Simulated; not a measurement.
# Cr_Si in SiO2 (P3_121), charge −2, part 2 of 2

How does the lattice of SiO2 (P3_121) respond to Cr_Si at charge −2, and which states lie at the filling edge? The model is a cell of 72 host atoms with 1 Si taken out and 1 Cr put in.

Plane-wave PAW DFT, r2SCAN; relaxation and single points of a defect supercell at fixed charge in a uniform background.

So far: The structure; Geometry, r2SCAN.

## (3) Levels and charges at this geometry

Level of this step: plane-wave PAW DFT, r2SCAN; single point of a charged defect supercell on the structure relaxed with r2SCAN; PAW set soft_1.

Defect states can disperse in a cell of this size, so the energy is taken again at a 2×2×2 shifted mesh, on the relaxed structure. This run also reports how far each state near the gap is spread, and the spin density at the nuclei.

The sampling is now a 2×2×2 shifted mesh.

qm2_M4.point/input.yaml

```yaml
crystal:
  checkpoint: "../qm2_M4.relax.run"
  host: checkpoint
total_charge: -2
basis:
  ecutwfc: 500
  xc_grid: 2
hamiltonian:
  xc: r2scan
  pseudopotentials: { kind: paw, paw: { folder: soft_1 } }
kpoints:
  mp_grid: { grid: [2, 2, 2], shift: [0.5, 0.5, 0.5] }
magnetization:
  spin_polarized: true
  initial_magnetization: 4
  spin_locking: { lock_magnetization: hard }
scf:
  occupations: { method: fermi_dirac, width: 0.01 }
  max_iter: 80
output:
  forces: true
  eigenvalues: true
  charged_corrections:
    epsilon: [2.49, 2.49, 2.52]
    static_epsilon: [4.64, 4.64, 4.86]
    defect_position: [0.265514, 0.265514, 0.5]
  eigenstates: { localisation: true }
  populations: true
  efg: {}
  band_densities: [{ bands: [v1, v1] }, { bands: [c1, c1] }]
  write_density: true
  write_potential: true
  volumetric_format: npy
  elf: true
checkpoint:
  read: "../qm2_M4.relax.run"
  write: "../qm2_M4.point.run"
  compress: false
  write_wavefunctions: false
  write_every: 100000
```

On the command line:

```
$ dft run input.yaml --threads 4 --pin off --max-ram 15073MiB --backend cpu --events-out ev --progress --plain --runs-dir out
```

Numbers of over 12 decimals in the logs are rounded to 6 here.

What it wrote:

```text
[...]
crystal.checkpoint: the structure is that of <dir>, a `relax` run, at its step 14: its result, under r2scan at a charge of -2 e; 72 atoms read, 1 with a starting moment; crystal.structure_sha256 for this input is
[...]
Crystal: 72 atoms, lattice volume = 908.797 Å³
Basis set: ecut = 500 eV, 23025 PW (Γ), exchange–correlation on 144×144×160 points (8 copies of the dense FFT grid, shifted against one another)
Bands: 272, of which v1, the nominal top of the filled ones, is band 198 counted from 1 (197 counted from 0)
Symmetry: 1 space group operations
[...]
k-points: 4 of 8 (time reversal used)
[...]
Stability of the state it starts from, as read at its close in the collinear treatment: not read, because the mixer in use, unlike msr1, does not test its closes by its own steps (another_mixer); its run was given moments
Starting moments: Σ|m| = 4 μB on 1 of 72 sites; this step starts from the density that it was given
[...]
SCF iter   5: F=-45448.925311 eV  HF=-45448.925311 eV  |F-HF|=1.85e-8  |Δ(HF+E_count)|=   2.04e-7  Δρ=1.74e-6 (↑1.74e-6 ↓1.61e-6)  dr2=8.09e-8  dr2_τ=9.14e-10  dr2_m=2.84e-10  M=4.000 μB ∫|m|=4.071 μB  ethr=2.53e-11  ⟨swp⟩=12.1  Hψ=16167  notcnv=0
SCF 1 converged in 5 iterations: F = -45448.925311 eV  dr2 = 8.09e-8
[...]
this state was not tested for a lower state beside it, because the mixer in use, unlike msr1, does not test its closes by its own steps (another_mixer; see scf.mixing.algorithm and scf.lower_state_search)
SCF converged after 5 iterations
Magnetization: 4.0000 μB (200.0000 up, 196.0000 down)
Absolute magnetization: 4.0763 μB (∫|ρ↑−ρ↓|, with the PAW one-centre terms)
[...]
Per-site moments (μB) at R_I (Å): [(3.902005748112722e-5, 0.664025), (0.000841094, 0.644914), (4.010247425463308e-5, 0.662514), [... 69 left out ...]
Free energy (F): -45448.925311 eV
[...]
Internal energy: -45448.925311 eV  (E = F + TS)
E sigma→0 (E₀):  -45448.925311 eV
Fermi energy:    8.176018 (↑ 8.181887, ↓ 6.184633) eV
[...]
--- Forces (eV/Å), atoms counted from 1 ---
  atom   1  Si    -0.00581040    -0.00737194    -0.00012044
  atom   2  Si    -0.00137078    -0.00378276     0.00207154
  [... 1 atom left out ...]
  atom   4  O     -0.00561282    -0.00404808     0.00479110
  [... 4 atoms left out ...]
  atom   9  O     -0.00401096     0.00390338     0.00492717
  atom  10  Cr    -0.00022667    -0.00137650     0.00003717
  [... 1 atom left out ...]
  atom  12  Si    -0.00239790    -0.00399100    -0.00195080
  [... 1 atom left out ...]
  atom  14  O      0.00249708    -0.00169389    -0.00376439
  [... 1 atom left out ...]
  atom  16  O     -0.00246615    -0.00400819    -0.00529680
  [... 13 atoms left out ...]
  atom  30  Si    -0.00170498    -0.00085157     0.00316464
  [... 7 atoms left out ...]
  atom  38  Si     0.00273836    -0.00273662    -0.00462695
  [... 6 atoms left out ...]
  atom  45  O     -0.00222765     0.00317449     0.00355973
  [... 27 atoms left out ...]
  max |Σ_I F_I| component: 9.01e-4 eV/Å
--- PAW observables at the nuclei: V_zz in 10²¹ V/m², potentials from the cell's mean, atoms counted from 1 ---
  [... 2 lines on atoms farther from the defect left out ...]
  atom   2  Si V_zz =    -4.684000   η = 0.0737   by run symmetry: allowed
            electrostatic potential = -1355.029417 V   contact ρ = 12846.032020 e/Å³   contact ρ_s (e/Å³): all electrons +0.016776, valence +0.017907
  [... 2 lines on atoms farther from the defect left out ...]
  atom   4  O  V_zz =    +5.109259   η = 0.5711   by run symmetry: allowed
[...]
atom   9  O  V_zz =    +4.013343   η = 0.6197   by run symmetry: allowed
[...]
atom  10  Cr V_zz =    -3.094317   η = 0.4134   by run symmetry: allowed
[...]
atom  12  Si V_zz =    -4.684536   η = 0.0733   by run symmetry: allowed
[...]
atom  14  O  V_zz =    +4.013798   η = 0.6209   by run symmetry: allowed
[...]
atom  16  O  V_zz =    +5.111289   η = 0.5700   by run symmetry: allowed
[...]
atom  30  Si V_zz =    -4.348465   η = 0.1672   by run symmetry: allowed
[...]
atom  38  Si V_zz =    -4.351187   η = 0.1670   by run symmetry: allowed
[...]
atom  45  O  V_zz =    +9.325369   η = 0.1705   by run symmetry: allowed
[...]
F Makov-Payne    = n/a  (the rows are of the electrons' constant alone; dft place-levels tells what screens the charge)
[...]
--- Band table (eV; the first three rows and the last of 8) ---
[...]
[... further k-points left out ...]
--- Löwdin populations: 72 sites ---
  site symbol       q [e]    m [muB]
     0     Si      2.2096     0.0004
     1     Si      2.2870     0.0073
  [... 1 atom left out ...]
     3      O      6.8658     0.0386
  [... 4 atoms left out ...]
     8      O      6.8753     0.0423
     9     Cr     12.8796     3.7226
  [... 1 atom left out ...]
    11     Si      2.2870     0.0073
  [... 1 atom left out ...]
    13      O      6.8753     0.0423
  [... 1 atom left out ...]
    15      O      6.8659     0.0386
  [... 13 atoms left out ...]
    29     Si      2.2873     0.0092
  [... 7 atoms left out ...]
    37     Si      2.2873     0.0092
  [... 6 atoms left out ...]
    44      O      6.8030     0.0017
  [... 27 atoms left out ...]
  spilling = 0.013311 (of n_electrons = 396.000000)
--- Band densities, each state counted as filled ---
  window                                       electrons  max residual (eV)  cut levels
  bands: [v1, v1]                    1.000000 + 1.000000             7.9e-5           0
  bands: [c1, c1]                    1.000000 + 1.000000             8.4e-5           0
```

Run time: 3.3 min. Hardware: 4 threads of Arm Neoverse V2, shared host; peak memory 6.3 GiB; 13 min of CPU time.

The column dr2 measures how far the density is from self-consistency, as an energy; F and HF (Harris–Foulkes) agree once it is small.

Under r2SCAN at a 2×2×2 shifted mesh the largest force component on this structure is 0.01 eV/Å.

States next to the filling edge at the first k-point, on the run's own zero (eigenstates.tsv). The participation number counts the atoms that a state is spread over, of 72; bands count from 0.

```csv
spin,band,energy (eV),occupation,participation,largest share on,share
down,190,2.647,1.00,5.6,O16,0.35
down,191,2.745,1.00,4.5,O9,0.33
down,192,2.828,1.00,7.3,O16,0.20
down,193,3.008,1.00,4.9,O9,0.31
down,194,3.209,1.00,4.0,O9,0.35
down,195,3.358,1.00,4.4,O16,0.32
down,196,9.435,0.00,65.3,O61,0.03
down,197,10.110,0.00,41.3,Cr10,0.09
down,198,10.158,0.00,52.8,O69,0.03
down,199,10.344,0.00,61.8,Cr10,0.03
down,200,10.717,0.00,13.5,Cr10,0.25
up,194,3.072,1.00,4.5,O9,0.32
up,195,3.284,1.00,4.5,O16,0.32
up,196,6.420,1.00,1.5,Cr10,0.81
up,197,6.920,1.00,1.4,Cr10,0.83
up,198,7.314,1.00,1.6,Cr10,0.79
up,199,7.347,1.00,1.6,Cr10,0.80
up,200,9.058,0.00,1.8,Cr10,0.74
up,201,9.448,0.00,64.9,O61,0.03
up,202,10.145,0.00,55.0,O49,0.04
up,203,10.188,0.00,51.9,O5,0.04
up,204,10.371,0.00,63.2,O50,0.03
```

Under r2SCAN at the first k-point of a 2×2×2 shifted mesh, the highest filled state is spin up, spread over 2 of 72 atoms, and the lowest empty one, 1.71 eV above it, is spin up, spread over 2 of 72 atoms.

Valence electrons by atom (Löwdin), nearest atoms first, with the excess over far atoms of the same element, which can also hold differences between inequivalent host sites (the log counts sites from 0):

```csv
atom,distance from the centre (Å),electrons,excess
Cr10,0.18,12.880,-
O4,1.87,6.866,0.066
O16,1.88,6.866,0.066
O9,2.09,6.875,0.076
O14,2.10,6.875,0.076
Si2,2.99,2.287,0.075
Si12,3.01,2.287,0.074
Si38,3.19,2.287,0.075
```

The largest moments in the atoms' spheres: Cr10 2.97, O4 0.02, O16 0.02, O14 0.02, O9 0.02, Si38 0.00 μB.

Isotropic hyperfine couplings from the contact spin densities (Fermi contact term with core polarisation, no dipolar part), the largest:

```csv
atom,isotope,distance from the centre (Å),contact spin density (e/Å³),A (MHz)
Cr10,53Cr,0.18,-1.81,16.9
Si38,29Si,3.19,0.133,-4.4
Si30,29Si,3.19,0.133,-4.4
O9,17O,2.09,0.159,-3.6
O14,17O,2.10,0.158,-3.5
O45,17O,3.35,0.0470,-1.1
O32,17O,3.36,0.0465,-1.0
O42,17O,4.35,0.0386,-0.9
O35,17O,4.36,0.0386,-0.9
O26,17O,3.58,0.0354,-0.8
```

Spin density in the ac plane at fractional y = 0.266, through the centre, with atoms of Si and Cr and O within 0.45 Å of it.

Values in e/Å³, 13 rows by 16 columns, each cell a mean:
```
0.0 0.0 0.0 0.0 0.0 0.0 0.0 0.0 0.0 0.0 0.0 0.0 0.0 0.0 0.0 0.0
0.0 0.0 0.0 0.0 0.0 0.0 0.0 0.0 0.0 0.0 0.0 0.0 0.0 0.0 0.0 0.0
0.0 0.0 0.0 0.0 0.0 0.0 0.0 0.0 0.0 0.0 0.0 0.0 0.0 0.0 0.0 0.0
0.0 0.0 0.0 0.0 0.0 0.0 0.0 0.0 0.0 0.0 0.0 0.0 0.0 0.0 0.0 0.0
0.0 0.0 0.0 0.0 0.0 0.0 0.0 0.0 0.0 0.0 0.0 0.0 0.0 0.0 0.0 0.0
0.0 0.0 0.0 0.2 0.7 0.4 0.1 0.0 0.0 0.0 0.0 0.0 0.0 0.0 0.0 0.0
0.0 0.0 0.1 0.8 2.9 1.2 0.1 0.0 0.0 0.0 0.0 0.0 0.0 0.0 0.0 0.0
0.0 0.0 0.0 0.1 0.3 0.2 0.0 0.0 0.0 0.0 0.0 0.0 0.0 0.0 0.0 0.0
0.0 0.0 0.0 0.0 0.0 0.0 0.0 0.0 0.0 0.0 0.0 0.0 0.0 0.0 0.0 0.0
0.0 0.0 0.0 0.0 0.0 0.0 0.0 0.0 0.0 0.0 0.0 0.0 0.0 0.0 0.0 0.0
0.0 0.0 0.0 0.0 0.0 0.0 0.0 0.0 0.0 0.0 0.0 0.0 0.0 0.0 0.0 0.0
0.0 0.0 0.0 0.0 0.0 0.0 0.0 0.0 0.0 0.0 0.0 0.0 0.0 0.0 0.0 0.0
0.0 0.0 0.0 0.0 0.0 0.0 0.0 0.0 0.0 0.0 0.0 0.0 0.0 0.0 0.0 0.0
```
Columns run along a (9.8 Å), rows up along c (10.8 Å). Atoms in or near the plane, at fractional coordinates: Si at (0.27, 0.00), Si at (0.01, 0.33), Cr at (0.28, 0.50), Si at (0.01, 0.82), O at (0.14, 0.90), O at (0.43, 0.94), Si at (0.77, 0.99), Si at (0.52, 0.33), O at (0.94, 0.44), Si at (0.78, 0.49), Si at (0.49, 0.83), O at (0.93, 0.93).

ELF in the ac plane at fractional y = 0.266, through the centre, with atoms of Si and Cr and O within 0.45 Å of it. It is the smooth field of the valence electrons, not physical close to the nuclei.

Ten even steps from '_' (0.01) to '@' (0.83), each cell a mean:
```
++..::**%%%%++::::%%@@@@@@@@++..::++####==::::##@@@@@@@@
**::++%%@@@@@@++::%%@@%%%%@@**::++%%@@@@%%==--@@@@####@@
++::##@@@@@@@@++..++%%@@@@@@==::##@@@@@@@@==::**@@@@@@@@
::..++%%@@@@%%==__..++####==....++%%@@@@##--__::**##%%++
::::::--==++--..____........--------====--..____..::::..
**##++::________________::++%%@@##--________________..==
%%%%##--______....______--##@@@@%%++..______________::++
####++..__..----::..____::**%%@@##==________..______..==
----..____::----::..______::++++--..______..::::______..
__________......::....__________________..::--::..______
..______....--++**++::..______________....::::....::----
**..__....--**@@@@**--..--==--______..::..::::::##%%@@@@
%%--__....::++%%%%++::==##%%**::__::++**==::::**@@%%%%@@
%%--::--==--::--==::--##@@@@%%--::**%%@@@@**::**@@##**@@
##::==##%%%%++::....==##@@@@##--==%%@@@@@@##::--##@@@@@@
::..--##%%%%%%==..__::++**++--::--%%@@@@@@**..__--++**++
==--::==++****--______..::..::::::--==****--______....::
@@%%**::......__________..::**%%##==..______________::**
@@@@##--________________..++%%@@@@##--______________--##
%%%%**::______......____..**@@@@@@%%--____....______--##
++++::______..--==--..____--##%%%%++..__..::--::______--
__________..::--====..______::--::______::--==--..______
__________....::::::..::::..__________....::::::........
::____..::::..::::--**%%%%**::____........::::::**##%%**
```
Columns run along a (9.8 Å), rows up along c (10.8 Å). Atoms in or near the plane, at fractional coordinates: Si at (0.27, 0.00), Si at (0.01, 0.33), Cr at (0.28, 0.50), Si at (0.01, 0.82), O at (0.14, 0.90), O at (0.43, 0.94), Si at (0.77, 0.99), Si at (0.52, 0.33), O at (0.94, 0.44), Si at (0.78, 0.49), Si at (0.49, 0.83), O at (0.93, 0.93).

Valence density in the ac plane at fractional y = 0.266, through the centre, with atoms of Si and Cr and O within 0.45 Å of it. It is the smooth field of the valence electrons, not physical close to the nuclei.

Values in e/Å³, 13 rows by 16 columns, each cell a mean:
```
 0  0  1  1  0  1  3  2  0  0  1  1  0  1  4  2
 0  1  2  1  0  0  1  1  0  1  2  1  0  0  2  2
 0  0  0  0  0  0  0  0  0  0  0  0  0  0  0  0
 1  0  0  0  0  0  0  0  1  1  0  0  0  0  0  0
 0  0  0  0  0  0  0  0  0  0  0  0  0  0  0  0
 0  0  0  1  3  1  0  0  0  0  0  0  0  0  0  0
 0  0  0  3 12  4  0  0  0  0  0  0  0  1  2  2
 1  0  0  1  1  0  1  1  1  0  1  1  0  1  3  4
 0  0  1  0  0  0  0  0  0  0  1  1  0  0  0  0
 1  0  0  0  0  0  0  0  1  1  0  0  0  0  0  0
 1  0  0  0  0  0  0  0  1  1  0  0  0  0  0  0
 0  0  0  0  0  0  0  0  0  0  0  0  0  0  0  0
 0  0  0  0  0  0  0  0  0  0  0  0  0  0  0  0
```
Columns run along a (9.8 Å), rows up along c (10.8 Å). Atoms in or near the plane, at fractional coordinates: Si at (0.27, 0.00), Si at (0.01, 0.33), Cr at (0.28, 0.50), Si at (0.01, 0.82), O at (0.14, 0.90), O at (0.43, 0.94), Si at (0.77, 0.99), Si at (0.52, 0.33), O at (0.94, 0.44), Si at (0.78, 0.49), Si at (0.49, 0.83), O at (0.93, 0.93).

## (4) Outcome

- charge: −2
- total moment: 4.00 μB, locked in the input
- energy gained in the first finished relaxation of this state as set up: 9.14 eV, from the randomly displaced start
- largest displacement from the ideal sites: 0.61 Å
- neighbours of Cr10: O 1.97, O 1.97, O 1.98, O 1.98, Si 3.09, Si 3.09, Si 3.13, Si 3.13 Å
- move of Cr10 off its site: 0.17 Å
- highest filled state at the first k-point: spin up, spread over 2 of 72 atoms
- lowest empty state at the first k-point: 1.71 eV above it, spin up, spread over 2 of 72 atoms
- largest moment in an atom's sphere: 2.97 μB on Cr10
- largest contact hyperfine coupling: 16.9 MHz (53Cr, Cr10)

What this shows: At charge −2 the cell relaxes by 9.14 eV from its start (a figure that depends in part on that start) in its first finished relaxation; after the last one (r2SCAN) atoms stand up to 0.61 Å from the ideal sites; at the first k-point the highest filled state is spread over 2 of 72 atoms and the lowest empty one lies 1.71 eV above it. The energy fell by 9.137 eV from the randomly displaced start; against the sites as typed, O14 ends farthest off, by 0.61 Å, once the mean shift is taken out. Atoms in the farther half of the cell moved by 0.10 Å (median): the host may distort by itself, the coarse k-points may move its atoms, or the cell is too small for the defect's strain, so these moves and energies may not be those of an isolated defect. Limits: r2SCAN makes the gap too small and tends to spread out bound carriers.

[Logs are printed without paths, hosts, clocks, repeated set-up lines and the standing remarks that a program may print on its own settings, such as how far it seeks lower states.]

[Hosts, paths, dates, database ids (printed as entryN), source tags and the programs' standing remarks are cut or masked in the printed files.]

[A defect's name tells the site on which it was built; relaxed atoms can leave that site.]

[For some hosts the program warned that the k-mesh of the response run may be too coarse for force constants and the static dielectric constant; such warnings are not shown here.]
